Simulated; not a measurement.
# The (110) face of MoSi2 (12-atom slab): surface electronic structure, part 2 of 3

How far below the vacuum do the levels of the (110) face of MoSi2 (12-atom slab) lie, and where along the normal do they sit?

DFT, PBE, plane-wave PAW, default files, scalar-relativistic.

So far, work function, upper face (eV): step 3 (relaxing the atoms) 4.20.

## Step 4: Bands by layer

The main run: bands along the zone's path, each state's share in the top and middle regions, the DOS and the planar potential.

File input.yaml:

```yaml
crystal:
  lattice:
    - [4.5352872291, 0.0, 0.0]
    - [-2.2578503814, 3.9220035256, 0.0]
    - [0.0, 0.0, 22.7882250994]
  atoms:
    - { symbol: Mo, position: [1.0, 1.0, 0.6450099878] }
    - { symbol: Si, position: [0.3255074319, 0.6627537159, 0.649564051] }
    - { symbol: Si, position: [0.6744925681, 0.3372462841, 0.649564051] }
    - { symbol: Mo, position: [1.0, 0.5, 0.549647168] }
    - { symbol: Si, position: [0.334, 0.167, 0.549647168] }
    - { symbol: Si, position: [0.666, 0.833, 0.549647168] }
    - { symbol: Mo, position: [1.0, 1.0, 0.450352832] }
    - { symbol: Si, position: [0.334, 0.667, 0.450352832] }
    - { symbol: Si, position: [0.666, 0.333, 0.450352832] }
    - { symbol: Mo, position: [1.0, 0.5, 0.3549900122] }
    - { symbol: Si, position: [0.3255074319, 0.1627537159, 0.350435949] }
    - { symbol: Si, position: [0.6744925681, 0.8372462841, 0.350435949] }
kpoints:
  mp_grid: { grid: [10, 10, 1] }
scf:
  occupations: { method: fermi_dirac, width: 0.05 }
  n_extra_bands: 11
hamiltonian:
  xc: pbe
  pseudopotentials: { kind: paw }
output:
  forces: true
  write_potential: true
  volumetric_format: []
  dos:
    projected: true
    de: 0.05
    e_range: [-30, 12]
    method: { smearing: { sigma: 0.15, scheme: gaussian } }
  eigenstates:
    kpoints:
      - [0.5, 0.0, 0.0]
      - [0.4375, 0.0, 0.0]
      - [0.375, 0.0, 0.0]
      - [0.3125, 0.0, 0.0]
      - [0.25, 0.0, 0.0]
      - [0.1875, 0.0, 0.0]
      # [... 22 more points ...]
      - [0.07142857, 0.07142857, 0.0]
      - [0.03571429, 0.03571429, 0.0]
    e_range: [-8.0, 4.0]
    unfold:
      supercell_matrix: [[1, 0, 0], [0, 1, 0], [0, 0, 1]]
      layers:
        axis: 3
        edges: [0.174906, 0.425504, 0.574496, 0.575068, 0.825093]
```

Run with:

```console
> dft run input.yaml --threads 4 --pin off --max-ram 14336MiB --backend cpu --events-out ev --progress --plain --runs-dir out
```

Numbers of over 12 decimals in the logs are rounded to 6 here.

The log of the run:

```text
[...]
Crystal: 12 atoms, lattice volume = 405.344 Å³
Basis set: ecut = 420 eV, 7927 PW (Γ), exchange–correlation on 64×64×320 points (8 copies of the dense FFT grid, shifted against one another)
Bands: 55, of which v1, the nominal top of the filled ones, is band 44 counted from 1 (43 counted from 0)
Symmetry: 8 space group operations
[...]
k-points: 31 of 100
[...]
SCF iter   1: F=—  HF=-24911.835800 eV  |F-HF|=—  |Δ(HF+E_count)|=         —  Δρ=6.38e-3  dr2=1.40e0  ethr=1.77e-3  ⟨swp⟩=10.9  Hψ=9944  notcnv=0  defer=17
[...]
SCF iter  10: F=-24911.706059 eV  HF=-24911.706059 eV  |F-HF|=3.87e-9  |Δ(HF+E_count)|=   3.09e-8  Δρ=1.15e-6  dr2=9.32e-9  ethr=1.14e-10  ⟨swp⟩=25.3  Hψ=15813  notcnv=0
SCF 1 converged in 10 iterations: F = -24911.706059 eV  dr2 = 9.32e-9
[...]
SCF converged after 10 iterations
Free energy (F): -24911.706059 eV
[...]
Internal energy: -24911.663186 eV  (E = F + TS)
E sigma→0 (E₀):  -24911.684623 eV
Entropy (-TS):   -0.042873 eV (-3.573 meV/atom)
Fermi energy:    3.779421 eV
[...]
--- Forces (eV/Å), atoms counted from 1 ---
  atom   1  Mo     0.00000000     0.00000000     0.01228311
  atom   2  Si     0.03126903     0.01800121    -0.00274812
  atom   3  Si    -0.03126903    -0.01800121    -0.00274812
  atom   4  Mo    -0.00000000     0.00000000    -0.36335927
  atom   5  Si    -0.24244156    -0.13957070     0.32914772
  atom   6  Si     0.24244156     0.13957070     0.32914772
  atom   7  Mo    -0.00000000    -0.00000000     0.36335927
  atom   8  Si    -0.24244156    -0.13957070    -0.32914772
  atom   9  Si     0.24244156     0.13957070    -0.32914772
  atom  10  Mo    -0.00000000    -0.00000000    -0.01228311
  atom  11  Si     0.03126903     0.01800121     0.00274812
  atom  12  Si    -0.03126903    -0.01800121     0.00274812
  max |Σ_I F_I| component: 8.76e-17 eV/Å
--- Band table (eV; the first three rows and the last of 31) ---
  k-point 0: bands = [... 40 lower, 2.9285, 4.0144, 4.1598, 4.2044, 4.2672, 4.3016, 4.4846, 4.5300, ... 7 higher]
  k-point 1: bands = [... 40 lower, 2.9762, 3.7881, 3.9430, 4.0502, 4.1123, 4.1658, 4.3115, 4.3783, ... 7 higher]
  k-point 2: bands = [... 40 lower, 2.8831, 3.1477, 3.6307, 3.7483, 3.8451, 3.9407, 4.1580, 4.4508, ... 7 higher]
  k-point 30: bands = [... 40 lower, 3.2158, 3.2404, 3.2919, 3.5420, 3.6031, 4.0369, 4.5828, 4.9959, ... 7 higher]
```

Run time: 52 s. Hardware: 4 threads of Intel Xeon at 2.50GHz (Skylake/Cascade Lake), shared host; peak memory 1.3 GiB.

This step gave:

| Property | Result |
| --- | --- |
| free energy | -24911.7061 eV |
| energy at zero smearing | -24911.6846 eV |
| smearing term TS | 0.04287 eV |
| Fermi energy | 3.779 eV |
| share of occupied states in no projected shell | 0.0155 of the occupied states in the window |
| DOS at the Fermi level | 5.216 states/eV/cell |
| work function, upper face | 4.190 eV |
| work function, lower face | 4.190 eV |

A(k,E), total over k along the path and E. Zero: Fermi level.

Ten even steps from '_' (0.1 eV⁻¹) to '@' (8.4 eV⁻¹), each cell a mean:
```
==::..++==::__::++====++****++++====**====++::__..==++==++**
==**++--::______::----====++++------==++==....____::----====
--==--....________::--==--::..::..::==::__..________..--==--
----++::__________..::______..::----::==--____________--..__
::======::++##==::--::--------====--::..--::==##++::--..----
::..__--%%@@%%@@%%----..________..::::----##@@%%@@%%==--..__
**====**==..__::==++....::::::::------==**++..__..--++....::
++##**==::::::::----==--::::--------==++==::::::::----==--::
====--..__........==**==----==++==++++--............::**++--
**##%%##++++++++**##**##%%@@%%%%@@@@%%%%##++++++++**##****%%
##****%%@@##****####++******####++====**##@@##****####++****
::::==%%##++++++**==++==--==--++++********++++++++**++++==--
::::::::--::::::==----++**++==::::..::==++++--::::--==--++**
::====::----::==::--++======--______::..__::--::==--::++====
==::____::==++==--------::--==::::::....--====++==--------::
::::--::..--==--::::--++**==::--::::::--..__::====::::--++**
--::....::--++--==--..____..::..__..::--==----**--==--::____
__........======..__________..::::----____..--====::________
______::++++::::--..__________::==::______::==--::--::______
....::::--..__..__::::______....__..____..--::__....::::..__
______--..____....__..::--::..______..::--::______..__....::
____::..________....__::......________==--________....__....
```
Columns: k along the path (Å⁻¹) from 0 to 3.79 (not evenly spaced); rows upwards: E (eV) from -7.7 to 2.86.

A(k,E), top over k along the path and E. Zero: Fermi level.

Ten even steps from '_' (0.02 eV⁻¹) to '@' (3.53 eV⁻¹), each cell a mean:
```
--....--::..__..::::::--========----++--::::..____::::::--==
--==--..________....::--------::::::----::__________..::----
::--::____________..::::::..........--..______________::--::
::::--..__________..::______..::::::..--::____________::..__
..::----::++##==::--::----------==--....--::==##++::--..----
..____--%%@@##@@%%----__________....::::::##@@##@@%%==--..__
==--==##++..__::==++............::::::==##**..__..--**......
==****==::::..::--::--::....::::::::--====::::..::--::--::..
----::..____..__..--++==::::--==--====::..____..__..::++==--
++==++==----------==--++##%%##**####**++++----------==--++##
++++==++++==========----::::--==--::--==++**==========----::
....--++==--::--==--==--::::::::::------------::--==--==--::
::......::::....::::::==++==--::......::----::....::::::==++
..::::..::--::--..::--------::______....__..::::--::::------
::..____::--++--::--::::..::--....::....------++--::----::..
::::::::..::--::::..::--==::..::::..::::..__..----::..::--==
::........----::::::..____......__....::::::--==::::::..____
________..--::::..__________....::::..______::::--..________
______..--::....::..__________..--..______::::....::..______
......::..________....________..__..____..::________....____
______::________..__........________....::..______..__......
____::____________..__..______________::..__________..__..__
```
Columns: k along the path (Å⁻¹) from 0 to 3.79 (not evenly spaced); rows upwards: E (eV) from -7.7 to 2.86.

A(k,E), middle over k along the path and E. Zero: Fermi level.

Ten even steps from '_' (0.03 eV⁻¹) to '@' (3.74 eV⁻¹), each cell a mean:
```
--....++++--__--**++==++**++++==----======**--..::**++==++++
--++++==--..____--------==++++::------**++::..____::------==
--------..________::----::::..::..::==..__::________::::----
----==::____________..______..::::--------____________..____
::==--::::::::......__..............____....::::::....__....
--..__..::------::....__________..........::------::....____
++--..__________..____..::::::::------::....______....__..::
====::..............::--::::::::::::::::..............::--::
----::____........::==::....::------==::..__..........++::::
++##@@##++++==++**%%**++====++**##########++++==++**%%**++==
==++##@@%%************%%%%%%@@%%**++==++##%%##******##**##%%
--::::####****++++====--------**##%%##****==++**++++====----
....::----::....====::--==----::....--==++**::....==++::--==
::====::--::..==::--==--::--::______..____::--..----::==----
++--____::------::::----::----......__..::::--::--::::::--::
::..::....----::....==**##==..............__::----....--++##
==::........++--==--..____..::..__..::====--::++::====::____
__..::::..--====..__________..--::----____..--====..________
______::++**--::--..__________::==::______..====::--::______
........--....::__..::______....__..______----__::__..::..__
______--::____....__..::--::..______....::--______::__....--
____::::________::____........________--==________....__....
```
Columns: k along the path (Å⁻¹) from 0 to 3.79 (not evenly spaced); rows upwards: E (eV) from -7.7 to 2.86.

Peaks of A(k,E) at the labelled points: for each region the eleven nearest the zero at most, each over 6 % of that point's highest, and the highest may be left out; weight and spread sum the levels within three half widths or 0.3 eV, so near peaks share levels. Peaks of the spectral function, the first 40 of 153 rows:

```tsv
point	weight on	E (eV)	A (1/eV)	weight near the peak	rms spread of levels (eV)
(½,0)	total	-1.8	7.343	6	0.15
(½,0)	total	-1.66	6.171	3	0.12
(½,0)	total	-1.26	5.427	2	0.081
(½,0)	total	-1.1	5.412	2	0.081
(½,0)	total	-0.54	11.19	3	0.032
(½,0)	total	-0.22	7.936	3	0.135
(½,0)	total	0.26	4.56	1	0
(½,0)	total	0.8	4.451	1	0
(½,0)	total	1.22	4.615	1	0
(½,0)	total	1.54	4.957	2	0.102
(½,0)	total	1.74	4.929	2	0.102
(½,0)	top	-2	4.938	1.798	0.091
(½,0)	top	-1.24	1.838	0.72	0.081
(½,0)	top	-1.1	2.004	0.72	0.081
(½,0)	top	-0.54	3.918	1.026	0.028
(½,0)	top	-0.2	2.075	0.718	0.133
(½,0)	top	0.26	0.952	0.196	0
(½,0)	top	0.8	1.385	0.315	0
(½,0)	top	1.22	1.305	0.279	0
(½,0)	top	1.54	1.504	0.646	0.102
(½,0)	top	1.74	1.661	0.646	0.102
(½,0)	top	2.18	1.34	0.532	0.119
(½,0)	middle	-1.78	2.739	1.547	0.149
(½,0)	middle	-1.66	2.797	1.093	0.103
(½,0)	middle	-1.26	1.748	0.556	0.08
(½,0)	middle	-1.1	1.399	0.556	0.08
(½,0)	middle	-0.5	3.628	1.531	0.137
(½,0)	middle	-0.22	3.837	1.552	0.135
(½,0)	middle	0.26	2.639	0.605	0
(½,0)	middle	0.8	1.669	0.368	0
(½,0)	middle	1.22	1.992	0.44	0
(½,0)	middle	1.54	1.937	0.702	0.101
(½,0)	middle	1.74	1.594	0.702	0.101
Γ	total	-3.34	4.43	1	0
Γ	total	-2.8	5.263	2	0.084
Γ	total	-2.64	5.614	3	0.161
Γ	total	-2.4	5.616	4	0.197
Γ	total	-2.16	8.907	3	0.117
Γ	total	-1.8	7.75	2	0.03
Γ	total	-1.44	4.65	1	0
```

The DOS has structure finer than the step of the table below, so its rows give means over 1 eV, whole bins alone (the curve runs from -14.6 to 2.58 eV). Peaks (eV: height): total -8.7: 4.49, -1.7: 15.2, -0.5: 8.15, 2.4: 9.62; Mo 4d -1.7: 8.12, -0.5: 5.80, 2.4: 5.38; Si 3p -8.1: 1.21, -5.1: 3.75, -1.8: 6.03, 2.4: 2.61; Si 3s -11.0: 1.20, -8.7: 2.32, -8.1: 2.01, -7.1: 1.10; Mo 5s -12.4: 0.304, -11.5: 0.422, -10.9: 0.313, 0.8: 0.332.

* holds the states left over by the projection beside any projected weight of its own. The DOS by E, zero at the Fermi level; means over each step; values in states/eV/cell:

```tsv
E (eV)	total	Mo 4d	Si 3p	Si 3s	Mo 5s	Mo 5p*
-14	0	0	0	0	0	0
-13	0.190	0.00141	0.0158	0.0952	0.0763	8.6e-4
-12	0.910	0.0148	0.160	0.469	0.256	0.0104
-11	1.71	0.0670	0.441	0.906	0.262	0.0311
-10	2.27	0.201	0.654	1.19	0.176	0.0443
-9	3.45	0.595	0.893	1.77	0.135	0.0595
-8	3.46	0.696	1.06	1.56	0.0946	0.0587
-7	2.47	0.622	0.796	0.972	0.0423	0.0330
-6	2.25	0.589	1.08	0.466	0.0845	0.0274
-5	4.71	1.19	2.91	0.375	0.155	0.0783
-4	4.72	1.47	2.55	0.464	0.144	0.101
-3	7.29	3.65	2.73	0.536	0.187	0.180
-2	12.7	6.99	4.81	0.464	0.114	0.355
-1	6.47	4.26	1.79	0.182	0.0487	0.196
0	6.19	3.81	1.65	0.326	0.166	0.238
1	4.44	2.16	1.26	0.646	0.165	0.207
2	6.06	3.19	1.75	0.756	0.0863	0.269
```

Sums over each group's atoms; a table of it gives point samples, which can step over narrow peaks. DOS of the group against E, zero at the Fermi level; 7 of 16 lines; values in states/eV:

```tsv
E (eV)	layer 1: Mo 4d	other layers: Mo 4d	layer 2: Mo 4d	layer 3: Mo 4d	layer 1: Si 3p	other layers: Si 3p	layer 2: Si 3p
-14	0	0	0	0	0	0	0
-13	1.3e-5	1.3e-5	7.8e-5	7.8e-5	5.2e-4	5.2e-4	2.8e-4
-12	0.00203	0.00203	0.00344	0.00344	0.0270	0.0270	0.0481
-11	0.0155	0.0155	0.0240	0.0240	0.0918	0.0918	0.185
-10	0.0491	0.0491	0.0597	0.0597	0.120	0.120	0.231
-9	0.104	0.104	0.203	0.203	0.174	0.174	0.262
-8	0.157	0.157	0.215	0.215	0.275	0.275	0.295
-7	0.158	0.158	0.165	0.165	0.188	0.188	0.227
-6	0.142	0.142	0.205	0.205	0.210	0.210	0.321
-5	0.260	0.260	0.359	0.359	0.622	0.622	0.914
-4	0.394	0.394	0.334	0.334	0.774	0.774	0.484
-3	0.642	0.642	1.09	1.09	0.670	0.670	0.697
-2	1.56	1.56	2.12	2.12	1.12	1.12	1.55
-1	1.37	1.37	0.633	0.633	0.460	0.460	0.332
0	1.12	1.12	0.454	0.454	0.659	0.659	0.0977
1	0.393	0.393	0.338	0.338	0.312	0.312	0.155
2	0.472	0.472	0.789	0.789	0.360	0.360	0.319
```

This run's widths, added to any smearing of the DOS itself: Gaussian 0.6 eV, Lorentzian 0.05 eV plus 0.05 an eV of depth. Table of intensity by binding energy, zero at the Fermi level; values in % of the maximum within 13 eV:

```tsv
binding energy (eV)	21.2 eV	40.8 eV	1486.7 eV	2150 eV	5414.7 eV
-1	1.05	1.09	1.10	1.12	1.24
0	33.9	35.4	32.4	32.4	32.1
1	63.5	66.2	61.0	60.7	59.3
2	98.8	97.9	98.9	99.0	99.2
3	52.3	51.7	56.0	57.1	63.4
4	23.7	25.7	28.8	30.0	37.4
5	18.4	20.3	23.4	24.4	31.0
6	10.6	11.9	16.1	17.7	26.2
7	10.1	12.0	19.2	22.0	36.5
8	10.8	13.4	24.6	28.9	51.3
9	8.85	11.5	23.8	28.6	53.4
10	4.09	6.26	15.4	19.0	38.2
11	1.71	3.56	10.8	13.7	29.9
12	-	1.70	6.03	7.86	18.2
13	-	0.635	2.16	2.81	6.57
14	-	0.274	0.688	0.860	1.82
```

Maxima picked by a test of local sharpness, so broad peaks and shoulders can be missing; peaks within 0.45 eV of a curve's cut are left out. Valence peaks, by row:

```tsv
photon energy (eV)	binding energy (eV)	height (% of the maximum within 13 eV)	main shell	its share (%)
21.2	1.9	100	Mo 4d	97.42
21.2	0.55	70.18	Mo 4d	98.6
40.8	1.85	100	Mo 4d	93.28
40.8	0.55	73.19	Mo 4d	96.3
1487	8.55	26.09	Si 3s	60.57
1487	1.9	100	Mo 4d	88.4
1487	0.55	66.4	Mo 4d	93.26
2150	8.6	31.02	Si 3s	66.84
2150	1.9	100	Mo 4d	87.19
2150	0.55	66.04	Mo 4d	92.36
5415	8.65	56.62	Si 3s	79.81
5415	1.9	100	Mo 4d	78.42
5415	0.55	63.79	Mo 4d	85.84
```

The planar mean, electrostatic potential oscillates, so the rows of the table below give means over windows of 1 Å about each position, cut where the curve ends. Its maxima inside the range that stand out by 2 % of the span (Å: eV): 9.1: -1.51, 11.4: -1.35, 13.7: -1.51. Its minima: 8.0: -21.4, 10.3: -21.9, 12.5: -21.9, 14.8: -21.4.

From the Fermi level. The planar mean, electrostatic potential by z; means over each step:

```tsv
z (Å)	planar mean, electrostatic potential (eV)
0	4.19
1	4.19
2	4.19
3	4.19
4	4.19
5	4.15
6	3.71
7	-1.94
8	-18.1
9	-4.83
10	-16.5
11	-7.87
12	-11.9
13	-12.9
14	-7.46
15	-16.6
16	0.607
17	3.91
18	4.17
19	4.19
20	4.19
21	4.19
22	4.19
```

Shapes are the site's partial DOS without matrix elements, which overweights lines from ligand s bands. The intensity by emission energy less the core level's binding energy, zero at the Fermi level; read off at these points; values in % of the unpolarised maximum:

```tsv
emission energy less the core level's binding energy (eV)	Mo L-beta2	Si K-beta	Si K-beta, E along x	Si K-beta, E along y	Si K-beta, E along z	Si L2,3
-14	1.88	1.26	1.30	1.29	1.18	2.56
-13	2.51	2.40	2.41	2.41	2.37	8.97
-12	3.60	5.65	5.70	5.79	5.46	27.3
-11	5.53	11.0	10.9	11.6	10.5	50.3
-10	8.74	16.0	15.2	17.2	15.7	67.3
-9	13.3	21.3	23.9	22.6	17.4	94.9
-8	16.9	24.6	32.5	25.7	15.5	88.4
-7	19.6	23.8	31.4	26.1	13.8	58.2
-6	24.4	34.2	41.8	38.1	22.6	31.7
-5	33.8	62.1	65.9	64.6	55.8	23.5
-4	48.8	62.5	58.3	59.3	69.7	29.4
-3	76.7	69.5	64.5	68.9	75.2	32.3
-2	99.7	99.4	93.2	96.0	109	28.4
-1	86.8	51.9	48.5	49.3	57.7	12.3
0	54.2	24.0	24.1	23.4	23.0	6.42
1	23.1	4.70	4.60	4.59	4.79	0.553
```

(Continued in part 3 of 3.)

[Logs are printed without paths, hosts, clocks, repeated set-up lines and the standing remarks that a program may print on its own settings, such as how far it seeks lower states.]

[Hosts, paths, dates, database ids (printed as entryN), source tags and the programs' standing remarks are cut or masked in the printed files.]

[Maps of the electrostatic potential energy from the program leave out the sawtooth potential of an applied field or a dipole correction, so their vacuum need not be flat; work functions include it.]
